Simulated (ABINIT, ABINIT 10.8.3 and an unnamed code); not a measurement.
**Do two plane-wave codes agree on CsCdF3 (Pm-3m)?**

At matched settings, how closely do two programs agree for CsCdF3 (Pm-3m)?

Program: ABINIT 10.8.3 and the unnamed code. Level of theory: LDA and many-body steps on it, plane waves. Results are calculated unless marked as measured.

### Step 1. The structure

Symmetry: Pm-3m, No. 221, cubic system. Conventional cell: a = 4.487 Å, b = 4.487 Å, c = 4.487 Å, α = 90.00°, β = 90.00°, γ = 90.00°. Cs has 12 F at 3.17 Å nearest. Cd has 6 F at 2.24 Å nearest. Nearest to F lie 2 Cd at 2.24 Å and 4 Cs at 3.17 Å. Farther neighbours and most contacts between anions are not listed.

Coordinates:

```cif
data_structure
_symmetry_space_group_name_H-M 'P 1'
_symmetry_Int_Tables_number 1
_cell_length_a 4.4868
_cell_length_b 4.4868
_cell_length_c 4.4868
_cell_angle_alpha 90.000
_cell_angle_beta 90.000
_cell_angle_gamma 90.000
_cell_volume 90.33
loop_
_atom_site_label
_atom_site_type_symbol
_atom_site_fract_x
_atom_site_fract_y
_atom_site_fract_z
_atom_site_occupancy
Cs1 Cs 0.00000 0.00000 0.00000 1
Cd2 Cd 0.50000 0.50000 0.50000 1
F3 F 0.00000 0.50000 0.50000 1
F4 F 0.50000 0.00000 0.50000 1
F5 F 0.50000 0.50000 0.00000 1
```

The cell and positions are those that the Materials Project relaxed with its own functionals (PBE, PBE+U or r2SCAN), kept fixed. Spin-orbit coupling is left out unless a step names it.

### Step 2. Empty states on the mesh, 2×2×2 mesh, 187 bands

This step: ABINIT 10.8.3; DFT, LDA, plane waves, norm-conserving pseudopotentials.

The sums over transitions need many empty states on a uniform mesh; this step solves for them.

Contents of run.abi:

```
acell 3*1.0 Angstrom
rprim 
  4.486810680000 0.000000000000 0.000000000000
  0.000000000000 4.486810680000 0.000000000000
  0.000000000000 0.000000000000 4.486810680000
ntypat 3
znucl 55 48 9
natom 5
typat 1 2 3 3 3
xred 
  0.000000000000 0.000000000000 0.000000000000
  0.500000000000 0.500000000000 0.500000000000
  0.000000000000 0.500000000000 0.500000000000
  0.500000000000 0.000000000000 0.500000000000
  0.500000000000 0.500000000000 0.000000000000
pp_dirpath "pseudos"
pseudos "Cs.upf, Cd.upf, F.upf"
ecut 47
ngkpt 2 2 2
nshiftk 1
shiftk 0 0 0
kptopt 1
chksymbreak 0
iscf -2
irdden 1
istwfk *1
nband 187
nbdbuf 16
tolwfr 1e-09
nstep 60
prtvol 0
indata_prefix "in"
outdata_prefix "out"
tmpdata_prefix "tmp"
```

Launch:

```sh
> OMP_NUM_THREADS=1 mpirun -n 4 abinit run.abi > log
```

Numbers of over 12 decimals in the logs are rounded to 6 here.

The program printed:

```text
.Version 10.8.3 of ABINIT. v10.8.2 released Aug 2026.

 Symmetries : space group Pm -3 m (#221); Bravais cP (primitive cubic)
[... echo of the input left out ...]
== DATASET  1 ==================================================================
-   mpi_nproc: 4, omp_nthreads: 1 (-1 if OMP is not activated)

--- !DatasetInfo
iteration_state: {dtset: 1, }
dimensions: {natom: 5, nkpt: 4, mband: 187, nsppol: 1, nspinor: 1, nspden: 1, mpw: 9448, }
cutoff_energies: {ecut:  47.0, pawecutdg:  -1.0, }
[...]
2.74859    2.76298    2.76298    2.76298    2.78041    2.78041    2.78041    2.80093
   2.80093    2.80093    2.80723    2.80723    2.80723    2.82199    2.82199    2.86789
   2.92148    2.92189    2.93488
 prteigrs : prtvol=0 or 1, do not print more k-points.

== END DATASET(S) ==============================================================
================================================================================

 -outvars: echo values of variables after computation  --------
            nband         187
             nkpt           4
          spgroup         221
 [... the other variables as echoed above ...]

 Calculation completed.
```

Run time: 91 s. Hardware: 4 MPI ranks of Arm Neoverse V2, shared host; peak memory 0.5 GiB.

Numbers from this step:

| Quantity | Value |
| --- | --- |
| gap | 3.083 eV |
| k of the valence top | 0.5, 0.5, 0.5 |
| k of the conduction bottom | 0, 0, 0 |
| least direct gap | 4.172 eV |
| k points computed | 4 |
| lowest point of the top converged band, above the valence top | 73.0601 eV |

On this mesh the gap is 3.083 eV.

The density comes from a self-consistent run that is not shown.

### Step 3. Screening, 2×2×2 mesh, 84 bands, screening to 114.3 eV

The RPA dielectric matrix is built and inverted for each q.

This step: RPA screening on LDA, plane waves, norm-conserving pseudopotentials.

Changes to run.abi since step 2:

```diff
@@ -23,10 +23,11 @@
 chksymbreak 0
-iscf -2
-irdden 1
 istwfk *1
-nband 187
-nbdbuf 16
-tolwfr 1e-09
-nstep 60
-prtvol 0
+occopt 1
+irdwfk 1
+optdriver 3
+nband 84
+ecuteps 4.2
+inclvkb 2
+awtr 1
+symchi 1
 indata_prefix "in"
```

The program printed:

```text
.Version 10.8.3 of ABINIT. v10.8.2 released Aug 2026.

 Symmetries : space group Pm -3 m (#221); Bravais cP (primitive cubic)
[... echo of the input left out ...]
== DATASET  1 ==================================================================
-   mpi_nproc: 4, omp_nthreads: 1 (-1 if OMP is not activated)

--- !DatasetInfo
iteration_state: {dtset: 1, }
dimensions: {natom: 5, nkpt: 4, mband: 84, nsppol: 1, nspinor: 1, nspden: 1, mpw: 9448, }
cutoff_energies: {ecut:  47.0, pawecutdg:  -1.0, }
electrons: {nelect:   5.00000000E+01, charge:   0.00000000E+00, occopt:   1.00000000E+00, tsmear:   1.00000000E-02, }

 SCREENING: Calculation of the susceptibility and dielectric matrices

 Based on a program developped by R.W. Godby, V. Olevano, G. Onida, and L. Reining.
 Incorporated in ABINIT by V. Olevano, G.-M. Rignanese, and M. Torrent.
.Using double precision arithmetic ; gwpc =  8

[... cell and pseudopotentials left out ...]
--------------------------------------------------------------------------------

 ==== K-mesh for the wavefunctions ====
 Number of points in the irreducible wedge :     4
[... list of points left out ...]
 Together with 48 symmetry operations and time-reversal symmetry
 yields     8 points in the full Brillouin Zone.

 ==== Q-mesh for the screening function ====
 Number of points in the irreducible wedge :     4
[... list of points left out ...]
 Together with 48 symmetry operations and time-reversal symmetry
 yields     8 points in the full Brillouin Zone.

 setmesh: FFT mesh size selected  =    36x   36x   36
          total number of points  =        46656

 vcoul_init : cutoff-mode = AUXILIARY_FUNCTION
 q-points for optical limit:   1
     1)      0.000010    0.000020    0.000030

- screening: taking advantage of time-reversal symmetry
- Maximum band index for partially occupied states nbvw = 25
- Remaining bands to be divided among processors   nbcw = 59
- Number of bands treated by each node ~14

 Number of electrons calculated from density =   50.0000; Expected =   50.0000
 average of density, n =  0.082028
 r_s =    1.4277
 omega_plasma =   27.6271 [eV]

 calculating chi0 at frequencies [eV] :
  1    0.000000E+00    0.000000E+00
  2    0.000000E+00    2.762712E+01

--------------------------------------------------------------------------------
  q-point number  1        q = ( 0.000000, 0.000000, 0.000000) [r.l.u.]
--------------------------------------------------------------------------------
[... chi0 elements left out ...]
 For q-point:  0.000010 0.000020 0.000030
  dielectric constant =   2.7037
  dielectric constant without local fields =   2.9252

  Average fulfillment of the sum rule on Im[epsilon] for q-point    1 :     33.88  [%]
[... wings left out ...]
  q-point number  2        q = ( 0.500000, 0.000000, 0.000000) [r.l.u.]
--------------------------------------------------------------------------------
[... chi0 elements left out ...]
  Average fulfillment of the sum rule on Im[epsilon] for q-point    2 :     41.90  [%]

 [... 2 further q-points ...]
```

It took 18 s on 4 MPI ranks; peak memory 1.3 GiB.

This step gave:

```yaml
eps_infinity_with_local_fields_on_this_mesh_along_the_program_s_q_direction: 2.704
the_same_without_local_fields: 2.925
plasma_frequency: 27.63 eV
plane_waves_in_the_screening_matrix: 251
```

Local fields lower ε∞ by 8 %. On a Γ-centred mesh this coarse the value itself is usually too large, while a short band sum pulls it down.

### Step 4. ABINIT, norm-conserving, Godby-Needs plasmon pole

The self-energy is evaluated for the states that the input lists, and the levels follow from it, in one-shot runs by the linearised quasiparticle equation.

This step: G0W0 on LDA, plane waves, norm-conserving pseudopotentials.

Changes to run.abi since step 3:

```diff
@@ -26,8 +26,17 @@
 irdwfk 1
-optdriver 3
+optdriver 4
 nband 84
+gwcalctyp 0
+ecutsigx 47
+symsigma 1
+nkptgw 2
+kptgw 
+  0.5000000000 0.5000000000 0.5000000000
+  0.0000000000 0.0000000000 0.0000000000
+bdgw 
+  24 28
+  23 28
 ecuteps 4.2
-inclvkb 2
-awtr 1
-symchi 1
+irdscr 1
+ppmodel 1
 indata_prefix "in"
```

The program printed:

```text
.Version 10.8.3 of ABINIT. v10.8.2 released Aug 2026.

 Symmetries : space group Pm -3 m (#221); Bravais cP (primitive cubic)
[... echo of the input left out ...]
== DATASET  1 ==================================================================
-   mpi_nproc: 4, omp_nthreads: 1 (-1 if OMP is not activated)

--- !DatasetInfo
iteration_state: {dtset: 1, }
dimensions: {natom: 5, nkpt: 4, mband: 84, nsppol: 1, nspinor: 1, nspden: 1, mpw: 9448, }
cutoff_energies: {ecut:  47.0, pawecutdg:  -1.0, }
electrons: {nelect:   5.00000000E+01, charge:   0.00000000E+00, occopt:   1.00000000E+00, tsmear:   1.00000000E-02, }

 SIGMA: Calculation of the GW corrections

 Based on a program developped by R.W. Godby, V. Olevano, G. Onida, and L. Reining.
 Incorporated in ABINIT by V. Olevano, G.-M. Rignanese, and M. Torrent.
.Using double precision arithmetic ; gwpc =  8

[... cell and pseudopotentials left out ...]
--------------------------------------------------------------------------------

 ==== K-mesh for the wavefunctions ====
 Number of points in the irreducible wedge :     4
[... list of points left out ...]
 Together with 48 symmetry operations and time-reversal symmetry
 yields     8 points in the full Brillouin Zone.

 ==== Q-mesh for screening function ====
 Number of points in the irreducible wedge :     4
[... list of points left out ...]
 Together with 48 symmetry operations and time-reversal symmetry
 yields     8 points in the full Brillouin Zone.

 vcoul_init : cutoff-mode = AUXILIARY_FUNCTION
 q-points for optical limit:   1
     1)      0.000010    0.000020    0.000030
 setmesh: FFT mesh size selected  =    54x   54x   54
          total number of points  =       157464

 Number of electrons calculated from density =   50.0000; Expected =   50.0000
 average of density, n =  0.082028
 r_s =    1.4277
 omega_plasma =   27.6271 [eV]

 === KS Band Gaps ===
  >>>> For spin  1
   Minimum direct gap =   4.1725 [eV], located at k-point      :   0.0000  0.0000  0.0000
   Fundamental gap    =   3.0826 [eV], Top of valence bands at :   0.5000  0.5000  0.5000
                                       Bottom of conduction at :   0.0000  0.0000  0.0000
 SIGMA fundamental parameters:
 PLASMON POLE MODEL  1
 number of plane-waves for SigmaX                 9435
 number of plane-waves for SigmaC and W            251
 number of plane-waves for wavefunctions          9435
 number of bands                                    84
 number of independent spin polarizations            1
 number of spinorial components                      1
 number of k-points in IBZ                           4
 number of q-points in IBZ                           4
 number of symmetry operations                      48
 number of k-points in BZ                            8
 number of q-points in BZ                            8
 number of frequencies for dSigma/dE                 9
 frequency step for dSigma/dE [eV]                0.25
 number of omega for Sigma on real axis              0
 max omega for Sigma on real axis  [eV]           0.00
 zcut for avoiding poles [eV]                     0.10

 EPSILON^-1 parameters (SCR file):
 dimension of the eps^-1 matrix on file            251
 dimension of the eps^-1 matrix used               251
 number of plane-waves for wavefunctions          9435
 number of bands                                    84
 number of q-points in IBZ                           4
 number of frequencies                               2
 number of real frequencies                          1
 number of imag frequencies                          1

 matrix elements of self-energy operator (all in [eV])

 Perturbative Calculation

--- !SelfEnergy_ee
iteration_state: {dtset: 1, }
kpoint     : [   0.500,    0.500,    0.500, ]
spin       : 1
KS_gap     :    7.032
QP_gap     :   10.042
Delta_QP_KS:    3.010
data: !SigmaeeData |
     Band     E0 <VxcDFT>   SigX SigC(E0)      Z dSigC/dE  Sig(E)    E-E0       E
       24   1.776 -25.210 -31.721   5.112   0.801  -0.248 -26.331  -1.121   0.655
       25   1.776 -25.210 -31.721   5.112   0.801  -0.248 -26.331  -1.121   0.655
       26   8.808 -10.170  -5.012  -2.990   0.872  -0.147  -8.281   1.889  10.697
       27   8.808 -10.170  -5.012  -2.990   0.872  -0.147  -8.281   1.889  10.697
       28   8.808 -10.170  -5.012  -2.990   0.872  -0.147  -8.281   1.889  10.697

--- !SelfEnergy_ee
iteration_state: {dtset: 1, }
kpoint     : [   0.000,    0.000,    0.000, ]
spin       : 1
KS_gap     :    4.172
QP_gap     :    7.630
Delta_QP_KS:    3.458
data: !SigmaeeData |
     Band     E0 <VxcDFT>   SigX SigC(E0)      Z dSigC/dE  Sig(E)    E-E0       E
       23   0.686 -21.440 -28.669   5.542   0.786  -0.272 -22.766  -1.326  -0.641
       24   0.686 -21.440 -28.669   5.542   0.786  -0.272 -22.766  -1.326  -0.641
       25   0.686 -21.440 -28.669   5.542   0.786  -0.272 -22.766  -1.326  -0.641
       26   4.858 -12.789  -7.394  -2.931   0.865  -0.156 -10.657   2.132   6.990
       27   9.186  -8.532  -3.718  -2.918   0.878  -0.138  -6.866   1.666  10.851
       28   9.186  -8.532  -3.718  -2.918   0.878  -0.138  -6.866   1.666  10.851

== END DATASET(S) ==============================================================
================================================================================

 -outvars: echo values of variables after computation  --------
           etotal      0.0000000000E+00
            nband          84
             nkpt           4
          spgroup         221
 [... the other variables as echoed above ...]

 Calculation completed.
```

The job ended after 6.6 s (4 MPI ranks; peak memory 1 GiB).

Numbers from this step:

| Quantity | Value |
| --- | --- |
| G0W0 gap on the points computed | 6.335 eV |
| starting gap on the mesh | 3.083 eV |
| k of the valence top | 0.5, 0.5, 0.5 |
| k of the conduction bottom | 0, 0, 0 |
| Z at the valence top | 0.801 |
| Z at the conduction bottom | 0.865 |
| least direct G0W0 gap on the computed points | 7.631 eV |

The gap on the mesh goes from 3.08 eV to 6.33 eV, a correction of +3.25 eV.

### Step 5. Screening, 2×2×2 mesh, 84 bands, screening to 114.3 eV

This step: RPA screening on LDA, plane waves, norm-conserving pseudopotentials.

Changes to run.abi since step 4:

```diff
@@ -26,17 +26,14 @@
 irdwfk 1
-optdriver 4
+optdriver 3
 nband 84
-gwcalctyp 0
-ecutsigx 47
-symsigma 1
-nkptgw 2
-kptgw 
-  0.5000000000 0.5000000000 0.5000000000
-  0.0000000000 0.0000000000 0.0000000000
-bdgw 
-  24 28
-  23 28
 ecuteps 4.2
-irdscr 1
-ppmodel 1
+inclvkb 2
+awtr 1
+symchi 1
+gwcalctyp 2
+nfreqre 16
+freqremax 40 eV
+nfreqim 8
+spmeth 1
+nomegasf 120
 indata_prefix "in"
```

The program printed:

```text
.Version 10.8.3 of ABINIT. v10.8.2 released Aug 2026.

 Symmetries : space group Pm -3 m (#221); Bravais cP (primitive cubic)
[... echo of the input left out ...]
== DATASET  1 ==================================================================
-   mpi_nproc: 4, omp_nthreads: 1 (-1 if OMP is not activated)

--- !DatasetInfo
iteration_state: {dtset: 1, }
dimensions: {natom: 5, nkpt: 4, mband: 84, nsppol: 1, nspinor: 1, nspden: 1, mpw: 9448, }
cutoff_energies: {ecut:  47.0, pawecutdg:  -1.0, }
electrons: {nelect:   5.00000000E+01, charge:   0.00000000E+00, occopt:   1.00000000E+00, tsmear:   1.00000000E-02, }

 SCREENING: Calculation of the susceptibility and dielectric matrices

 Based on a program developped by R.W. Godby, V. Olevano, G. Onida, and L. Reining.
 Incorporated in ABINIT by V. Olevano, G.-M. Rignanese, and M. Torrent.
.Using double precision arithmetic ; gwpc =  8

[... cell and pseudopotentials left out ...]
--------------------------------------------------------------------------------

 ==== K-mesh for the wavefunctions ====
 Number of points in the irreducible wedge :     4
[... list of points left out ...]
 Together with 48 symmetry operations and time-reversal symmetry
 yields     8 points in the full Brillouin Zone.

 ==== Q-mesh for the screening function ====
 Number of points in the irreducible wedge :     4
[... list of points left out ...]
 Together with 48 symmetry operations and time-reversal symmetry
 yields     8 points in the full Brillouin Zone.

 setmesh: FFT mesh size selected  =    36x   36x   36
          total number of points  =        46656

 vcoul_init : cutoff-mode = AUXILIARY_FUNCTION
 q-points for optical limit:   1
     1)      0.000010    0.000020    0.000030

- screening: taking advantage of time-reversal symmetry
- Maximum band index for partially occupied states nbvw = 25
- Remaining bands to be divided among processors   nbcw = 59
- Number of bands treated by each node ~14

 Number of electrons calculated from density =   50.0000; Expected =   50.0000
 average of density, n =  0.082028
 r_s =    1.4277
 omega_plasma =   27.6271 [eV]

 calculating chi0 at frequencies [eV] :
  1    0.000000E+00    0.000000E+00
  2    2.666667E+00    0.000000E+00
  3    5.333333E+00    0.000000E+00
[...]
23    0.000000E+00    7.036148E+01
 24    0.000000E+00    9.906973E+01

--------------------------------------------------------------------------------
  q-point number  1        q = ( 0.000000, 0.000000, 0.000000) [r.l.u.]
--------------------------------------------------------------------------------
[... chi0 elements left out ...]
  [... further frequencies ...]

 No. of calculated frequencies >  15, stop printing
 For q-point:  0.000010 0.000020 0.000030
  dielectric constant =   2.7242
  dielectric constant without local fields =   2.9466

  Average fulfillment of the sum rule on Im[epsilon] for q-point    1 :     33.88  [%]
[... wings left out ...]
  q-point number  2        q = ( 0.500000, 0.000000, 0.000000) [r.l.u.]
--------------------------------------------------------------------------------
[... chi0 elements left out ...]
  [... further frequencies ...]

 No. of calculated frequencies >  15, stop printing
  Average fulfillment of the sum rule on Im[epsilon] for q-point    2 :     41.90  [%]

 [... 2 further q-points ...]
```

Elapsed: 22 s, on 4 MPI ranks; peak memory 1.7 GiB; 86 s of CPU time.

This step gave:

| Property | Result |
| --- | --- |
| ε∞ with local fields, on this mesh, along the program's q direction | 2.724 |
| the same without local fields | 2.947 |
| plasma frequency | 27.63 eV |
| plane waves in the screening matrix | 251 |

(Part 1 of 3 ends here.)

[Paths, hosts, dates, memory and timing lines, banners, echoed tables and standing remarks are left out of the program output.]

[Logs are printed without paths, hosts, clocks, repeated set-up lines and the standing remarks that a program may print on its own settings, such as how far it seeks lower states.]

[Runs of the session that timed out or met a known fault of the program may be left out.]

[Hosts, paths, dates, database ids (printed as entryN), source tags and the programs' standing remarks are cut or masked in the printed files.]

[G0W0 gaps are taken among the corrected bands and points alone; a level outside them can change the order at an edge.]

[Where the unnamed code stands beside ABINIT at settings called matched, ABINIT's density can come from a denser mesh and the files from another edition; pairs whose starting gaps differed by over 0.03 eV were left out, so agreement reads better than it is.]
